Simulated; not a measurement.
# Optical spectrum of SnCl4 (model structure), level by level

Settings are changed, step by step, from a base run on SnCl4 (model structure). The cell was made here by substitution or stacking, whether or not such a phase is known.

Main program and level: unnamed code; DFT, PBE, plane-wave PAW, default files, scalar-relativistic, independent-particle optical response without local fields.

### 1. Set-up

The cell holds 5 atoms: 1 Sn and 4 Cl. Cell: a = 5.838 Å, b = 8.256 Å, c = 34.636 Å, α = 90.0°, β = 90.0°, γ = 45.0°. All F replaced by Cl in a single layer of SnF4. Vacuum lies along c. The height across the vacuum is the one that the program set for its solve, not the one typed.

### 2. Relaxation

The structure was built or cut out here, so it is relaxed before any spectrum is computed.

This step: DFT, PBE, plane-wave PAW, default files, scalar-relativistic, relaxation.

File input.yaml:

```yaml
crystal:
  lattice:
    - [5.83773842, 0.0, 0.0]
    - [5.83773842, 5.83773842, 0.0]
    - [0.0, 0.0, 19.75882]
  atoms:
    - { symbol: Sn, position: [0.0, 0.0, 0.5] }
    - { symbol: Cl, position: [0.5, 0.5, 0.5] }
    - { symbol: Cl, position: [0.5, 0.0, 0.5] }
    - { symbol: Cl, position: [0.0, 0.0, 0.637104] }
    - { symbol: Cl, position: [0.0, 0.0, 0.362896] }
  periodic: [true, true, false]
kpoints:
  mp_grid: { grid: [7, 7, 1] }
scf:
  occupations: { method: fermi_dirac, width: 0.05 }
hamiltonian:
  xc: pbe
  pseudopotentials: { kind: paw }
output:
  forces: true
  stress: true
relax:
  f_tol: 0.02
  max_steps: 50
  cell: {}
```

On the command line:

```bash
dft run input.yaml --threads 4 --pin off --max-ram 8192MiB --backend cpu --events-out ev --progress --plain --runs-dir out
```

Numbers of over 12 decimals in the logs are rounded to 6 here.

Output:

```text
[...]
cell:  # Å, volume = 930.5749 Å³
    - [5.183361, 0, 0.0]
    - [5.183361, 5.183361, 0.0]
    - [0.0, 0.0, 34.63605302912]
  atoms:
    - { symbol: Sn, position: [0, 0, 0.285235] }
    - { symbol: Cl, position: [0.500000, 0.5, 0.285235] }
    - { symbol: Cl, position: [0.500000, 0, 0.285235] }
    - { symbol: Cl, position: [0, 0, 0.352479] }
    - { symbol: Cl, position: [0, 0, 0.217991] }
[key lines of the parts left out:]
SCF converged after 7 iterations
Free energy (F): -10346.007552 eV
Fermi energy:    -7.075099 eV
P = ½ c Tr σ = -0.0363 N/m
```

Run time: 35 s. Hardware: 4 threads of Intel Xeon Platinum 8488C (Sapphire Rapids), shared host; peak memory 1.6 GiB.

With the open boundary the program solves in a cell lengthened to 34.6 Å along the normal; volumes below are of that cell.

The steps of the relaxation:

```csv
step,energy less that of the first step (eV),largest force component (eV/Å),volume (Å³)
1,0.0000,1.8739,1180.37
2,-0.8535,1.6178,1151.43
3,-1.3538,0.1584,1132.43
4,-1.7970,0.3785,1022.53
5,-1.9603,0.3158,917.89
6,-1.9714,0.0265,924.69
7,-1.9719,0.0085,930.57
8*,-1.9692,0.0065,930.57
```

Relaxation steps marked * repeat the geometry before them on a plane-wave basis chosen anew for their cell, so energy and pressure can jump there.

The run keeps the 16 symmetry operations that it works with, so distortions that break them were not tested.

```csv
cell as run,before,after,change
a (Å),5.838,5.183,-11.2 %
b (Å),8.256,7.330,-11.2 %
```

The atoms that moved most (Å, along periodic axes as changes of fractional coordinates times the final cell, across vacuum about the mean position):

```csv
atom,dx,dy,dz,length
Cl4,0.000,0.000,-0.380,0.380
Cl5,0.000,0.000,0.380,0.380
```

The relaxed structure:

```cif
data_structure
_symmetry_space_group_name_H-M 'P 1'
_symmetry_Int_Tables_number 1
_cell_length_a 5.1834
_cell_length_b 7.3304
_cell_length_c 34.6361
_cell_angle_alpha 90.000
_cell_angle_beta 90.000
_cell_angle_gamma 45.000
_cell_volume 930.57
loop_
_atom_site_label
_atom_site_type_symbol
_atom_site_fract_x
_atom_site_fract_y
_atom_site_fract_z
_atom_site_occupancy
Sn1 Sn 0.00000 0.00000 0.28523 1
Cl2 Cl 0.50000 0.50000 0.28523 1
Cl3 Cl 0.50000 0.00000 0.28523 1
Cl4 Cl 0.00000 0.00000 0.35248 1
Cl5 Cl 0.00000 0.00000 0.21799 1
```

The relaxation ends with a largest force component of 0.0065 eV/Å.

### 3. Spectrum

With the density converged, the vertical transitions are summed over the zone.

This step: DFT, PBE, plane-wave PAW, default files, scalar-relativistic, independent-particle optical response without local fields.

File input.yaml:

```yaml
crystal:
  lattice:
    - [5.1833612505, 0.0, 0.0]
    - [5.1833612505, 5.1833612505, 0.0]
    - [0.0, 0.0, 19.66]
  atoms:
    - { symbol: Sn, position: [0.0, 0.0, 0.5] }
    - { symbol: Cl, position: [0.5, 0.5, 0.5] }
    - { symbol: Cl, position: [0.5, 0.0, 0.5] }
    - { symbol: Cl, position: [0.0, 0.0, 0.6184668814] }
    - { symbol: Cl, position: [0.0, 0.0, 0.3815331186] }
kpoints:
  mp_grid: { grid: [7, 7, 1] }
scf:
  occupations: { method: fixed }
hamiltonian:
  xc: pbe
  pseudopotentials: { kind: paw }
output:
  optics:
    e_range: [0, 12]
    de: 0.05
    sigma: 0.1
    nscf_kmesh: { grid: [10, 10, 1] }
    bands: { spectra_wanted_up_to: 12 }
```

Output:

```text
[...]
Crystal: 5 atoms, lattice volume = 528.210 Å³
Basis set: ecut = 420 eV, 10361 PW (Γ)
Bands: 26, of which v1, the nominal top of the filled ones, is band 21 counted from 1 (20 counted from 0)
[...]
k-points: 10 of 49
[...]
SCF 1 converged in 10 iterations: F = -10346.007747 eV  dr2 = 2.33e-13
[...]
SCF converged after 10 iterations
Free energy (F): -10346.007747 eV
[...]
Fermi energy:    -5.341580 eV
[...]
(head of the table of spectra)
# eps_inf(xx yy zz) = 1.934255 1.934255 1.963956
# eps_inf_bands = all
# eps_inf_summed_bands(xx yy zz) = 1.903503 1.903503 1.935169
# eps_inf_completed(xx yy zz) = 1.934255 1.934255 1.963956
# k_sum = mesh_cells
# eps2_relative_error = 0.0014
# eps_inf_relative_error = 0.0046
# f_sum_n_eff(xx yy zz) = 24.417106 24.417106 24.814303 of n_electrons = 42.000000
# f_sum_n_eff_momentum_only(xx yy zz) = 29.960430 29.960430 30.929915
# n_bands = 70
# n_bands_set_by = photon_energy
# valid_up_to_ev = 16.002744
# evaluated_top_ev = 38.600000
# all_electron_strengths = true
# band_completion = completed
# lanczos_steps = 9
# wanted_up_to_ev = 12.000000
# change_inside_cells = 0.0008 (estimated)
```

It took 26 s on 4 threads; peak memory 1.8 GiB; 99 s of CPU time.

Read-outs, printed or worked out from the files:

| Item | Value |
| --- | --- |
| static polarisability along x | 1.462 Å |
| onset (0.5 % absorbance, or the direct gap if higher) | 1.817 eV |
| strongest absorbance peak | 10.38 eV |
| peak absorbance | 13.80 % |
| least direct gap on the mesh | 1.811 eV |
| bands summed | 70 |
| spectra valid up to | 16.00 eV |
| program's estimate of the k-sum error in Im epsilon | 0.14 % |
| electrons in the f-sum | 24.42 |

The absorbance of the free sheet, E ∥ x or y has structure finer than the step of the table below, so its rows give means over 0.5 eV, whole bins alone (the curve runs from 0 to 12 eV). Peaks (eV: height): 4.25: 6.96, 6.00: 8.21, 7.55: 7.32, 10.40: 13.8, 11.30: 9.22.

The absorbance of the free sheet, E ∥ x or y by photon energy; means over each step:

```csv
photon energy (eV),"absorbance of the free sheet, E ∥ x or y (%)"
1.0,0
1.5,0.0149
2.0,1.11
2.5,1.22
3.0,1.06
3.5,0.694
4.0,2.06
4.5,4.04
5.0,2.87
5.5,5.97
6.0,6.78
6.5,3.86
7.0,2.64
7.5,5.57
8.0,3.33
8.5,3.30
9.0,3.07
9.5,4.53
10.0,9.15
10.5,12.9
11.0,8.21
11.5,8.29
```

### 4. Sum at the mesh points, 10×10×1

Without k·p interpolation the sum runs over the mesh points alone, as most programs do it; it is cheaper and noisier.

Edit input.yaml of step 3 so:

```diff
@@ -24,2 +24,3 @@
     nscf_kmesh: { grid: [10, 10, 1] }
+    kdotp_interpolation: "off"
     bands: { spectra_wanted_up_to: 12 }
```

Output:

```text
[...]
Crystal: 5 atoms, lattice volume = 528.210 Å³
Basis set: ecut = 420 eV, 10361 PW (Γ)
Bands: 26, of which v1, the nominal top of the filled ones, is band 21 counted from 1 (20 counted from 0)
[...]
k-points: 10 of 49
[...]
SCF 1 converged in 10 iterations: F = -10346.007747 eV  dr2 = 2.33e-13
[...]
SCF converged after 10 iterations
Free energy (F): -10346.007747 eV
[...]
Fermi energy:    -5.341580 eV
[...]
(head of the table of spectra)
# eps_inf(xx yy zz) = 1.934340 1.934340 1.964056
# eps_inf_bands = all
# eps_inf_summed_bands(xx yy zz) = 1.903588 1.903588 1.935270
# eps_inf_completed(xx yy zz) = 1.934340 1.934340 1.964056
# k_sum = mesh_points (output.optics.kdotp_interpolation: off)
# eps_inf_relative_error = 0.0014
# f_sum_n_eff(xx yy zz) = 24.421687 24.421687 24.820726 of n_electrons = 42.000000
# f_sum_n_eff_momentum_only(xx yy zz) = 29.942301 29.942301 30.933530
# n_bands = 70
# n_bands_set_by = photon_energy
# valid_up_to_ev = 16.025399
# evaluated_top_ev = 38.500000
# all_electron_strengths = true
# band_completion = completed
# lanczos_steps = 9
# wanted_up_to_ev = 12.000000
```

The job ended after 15 s (4 threads; peak memory 1.3 GiB).

Numbers from this step:

```
spectra valid up to : 16.03 eV
```

The sum runs over mesh points 0.17 Å⁻¹ apart with no interpolation, so peaks are partly noise of the mesh and static values carry its error.

The absorbance of the free sheet has structure finer than the step of the table below, so its rows give means over 0.25 eV, whole bins alone (the curve runs from 0 to 12 eV). Peaks (eV: height): base run 4.250: 6.96, 6.000: 8.21, 7.550: 7.32, 10.400: 13.8, 11.300: 9.22; sum at the mesh points, 10×10×1 4.250: 7.69, 5.650: 7.33, 6.000: 8.15, 6.300: 6.91, 7.550: 6.79, 10.400: 14.9, 11.300: 9.97.

The runs together. Table of absorbance of the free sheet by photon energy; means over each step:

```csv
photon energy (eV),base run (%),"sum at the mesh points, 10×10×1 (%)"
1.50,6.8e-4,7.8e-4
1.75,0.279,0.278
2.00,1.27,1.25
2.25,1.36,1.40
2.50,1.22,1.15
2.75,1.10,1.13
3.00,1.04,1.16
3.25,0.999,0.769
3.50,0.666,0.820
3.75,0.496,0.492
4.00,1.13,1.09
4.25,6.09,6.17
4.50,3.85,4.06
4.75,1.52,0.971
5.00,2.46,2.56
5.25,5.85,5.98
5.50,5.83,6.10
5.75,6.16,6.32
6.00,7.52,6.85
6.25,5.10,5.32
6.50,3.85,3.30
6.75,2.94,3.39
7.00,2.51,3.08
7.25,3.49,3.87
7.50,6.36,5.88
7.75,4.44,3.68
8.00,3.32,2.75
8.25,3.13,3.81
8.50,3.25,4.24
8.75,3.68,3.35
9.00,2.92,2.83
9.25,3.15,2.95
9.50,4.24,4.00
9.75,7.10,6.84
10.00,8.48,8.81
10.25,12.4,12.7
10.50,13.2,13.1
10.75,10.6,10.7
11.00,7.60,7.21
11.25,8.62,8.99
11.50,8.39,8.15
11.75,7.23,7.41
```

The static polarisability stays at 1.46 Å and the least direct gap stays at 1.81 eV, in 58 % of the base run's time.

### 5. Functional PBEsol

Another local or semilocal functional on the same cell shows how much of the result is the choice of functional.

This step: DFT, PBEsol, plane-wave PAW, default files, scalar-relativistic, independent-particle optical response without local fields.

Edit input.yaml of step 4 so:

```diff
@@ -16,3 +16,3 @@
 hamiltonian:
-  xc: pbe
+  xc: pbesol
   pseudopotentials: { kind: paw }
@@ -24,3 +24,2 @@
     nscf_kmesh: { grid: [10, 10, 1] }
-    kdotp_interpolation: "off"
     bands: { spectra_wanted_up_to: 12 }
```

Output:

```text
[...]
Crystal: 5 atoms, lattice volume = 528.210 Å³
Basis set: ecut = 420 eV, 10361 PW (Γ)
Bands: 26, of which v1, the nominal top of the filled ones, is band 21 counted from 1 (20 counted from 0)
[...]
k-points: 10 of 49
[...]
SCF 1 converged in 10 iterations: F = -10196.733083 eV  dr2 = 1.30e-12
[...]
SCF converged after 10 iterations
Free energy (F): -10196.733083 eV
[...]
Fermi energy:    -5.331670 eV
[...]
(head of the table of spectra)
# eps_inf(xx yy zz) = 1.964137 1.964137 1.982799
# eps_inf_bands = all
# eps_inf_summed_bands(xx yy zz) = 1.933889 1.933889 1.954435
# eps_inf_completed(xx yy zz) = 1.964137 1.964137 1.982799
# k_sum = mesh_cells
# eps2_relative_error = 0.0014
# eps_inf_relative_error = 0.0045
# f_sum_n_eff(xx yy zz) = 24.531545 24.531545 24.914564 of n_electrons = 42.000000
# f_sum_n_eff_momentum_only(xx yy zz) = 30.125423 30.125423 31.091001
# n_bands = 70
# n_bands_set_by = photon_energy
# valid_up_to_ev = 15.977329
# evaluated_top_ev = 38.550000
# all_electron_strengths = true
# band_completion = completed
# lanczos_steps = 9
# wanted_up_to_ev = 12.000000
# change_inside_cells = 0.0008 (estimated)
```

Wall time 27 s (4 threads); peak memory 1.7 GiB; 1.7 min of CPU time.

Numbers from this step:

- static polarisability along x: 1.508 Å
- onset (0.5 % absorbance, or the direct gap if higher): 1.773 eV
- strongest absorbance peak: 10.20 eV
- peak absorbance: 14.60 %
- least direct gap on the mesh: 1.773 eV
- spectra valid up to: 15.98 eV
- electrons in the f-sum: 24.53

The absorbance of the free sheet has structure finer than the step of the table below, so its rows give means over 0.5 eV, whole bins alone (the curve runs from 0 to 12 eV). Peaks (eV: height): base run 4.25: 6.96, 6.00: 8.21, 7.55: 7.32, 10.40: 13.8, 11.30: 9.22; functional PBEsol 4.25: 7.16, 5.90: 8.27, 7.55: 6.77, 10.20: 14.6, 11.30: 9.27.

The runs together. The absorbance of the free sheet by photon energy; means over each step:

```csv
photon energy (eV),base run (%),functional PBEsol (%)
1.0,0,0
1.5,0.0149,0.0369
2.0,1.11,1.24
2.5,1.22,1.24
3.0,1.06,1.09
3.5,0.694,0.686
4.0,2.06,2.49
4.5,4.04,3.79
5.0,2.87,3.39
5.5,5.97,6.49
6.0,6.78,6.50
6.5,3.86,3.57
7.0,2.64,2.81
7.5,5.57,5.33
8.0,3.33,3.32
8.5,3.30,3.47
9.0,3.07,2.71
9.5,4.53,4.40
10.0,9.15,10.7
10.5,12.9,12.4
11.0,8.21,7.97
11.5,8.29,8.26
```

The static polarisability goes from 1.46 to 1.51 Å, the least direct gap goes from 1.81 to 1.77 eV, the onset goes from 1.82 to 1.77 eV and the strongest peak goes from 10.4 to 10.2 eV, at about the same cost.

### 6. Cost and result

Times are for 4 threads of Intel Xeon Platinum 8488C (Sapphire Rapids), shared host. The series side by side:

```csv
no.,run,static polarisability along x (Å),least direct gap on the mesh (eV),time,memory (GiB)
1,spectrum,1.462,1.811,26 s,1.8
2,"sum at the mesh points, 10×10×1 (k not converged)",1.462,1.811,15 s,1.3
3,functional PBEsol,1.508,1.773,27 s,1.7
```

### 7. Summary of results

| Property | Result |
| --- | --- |
| static polarisability along x | 1.46 Å |
| onset (0.5 % absorbance, or the direct gap if higher) | 1.82 eV |
| strongest absorbance peak | 10.4 eV |
| peak absorbance | 13.8 % |

What this shows: The static polarisability moves most in “functional PBEsol” (+3 %). It changes by under 1 % in “sum at the mesh points, 10×10×1”. In the base run the highest peak of the absorbance is 13.8 % of normally incident light, at 10.38 eV (E ∥ x, up to 12 eV). Across the runs of step 6 the static polarisability along x runs from 1.46 Å (spectrum) to 1.51 Å (functional PBEsol), while the wall time spans a factor of 1.8. Excitons and phonon-assisted transitions are missing, and so are local fields; PBE gaps are as a rule too small, which pulls the onset down and the polarisability up. In the base run ε includes the program's bounded estimate of what the bands above those summed add. Spin-orbit coupling is left out although heavy atoms are present. In the base run the cell is 19.7 Å high, and the in-plane polarisability is (ε − 1) times that height over 4π; a run in another cell uses its own height.

[Logs are printed without paths, hosts, clocks, repeated set-up lines and the standing remarks that a program may print on its own settings, such as how far it seeks lower states.]

[Hosts, paths, dates, database ids (printed as entryN), source tags and the programs' standing remarks are cut or masked in the printed files.]
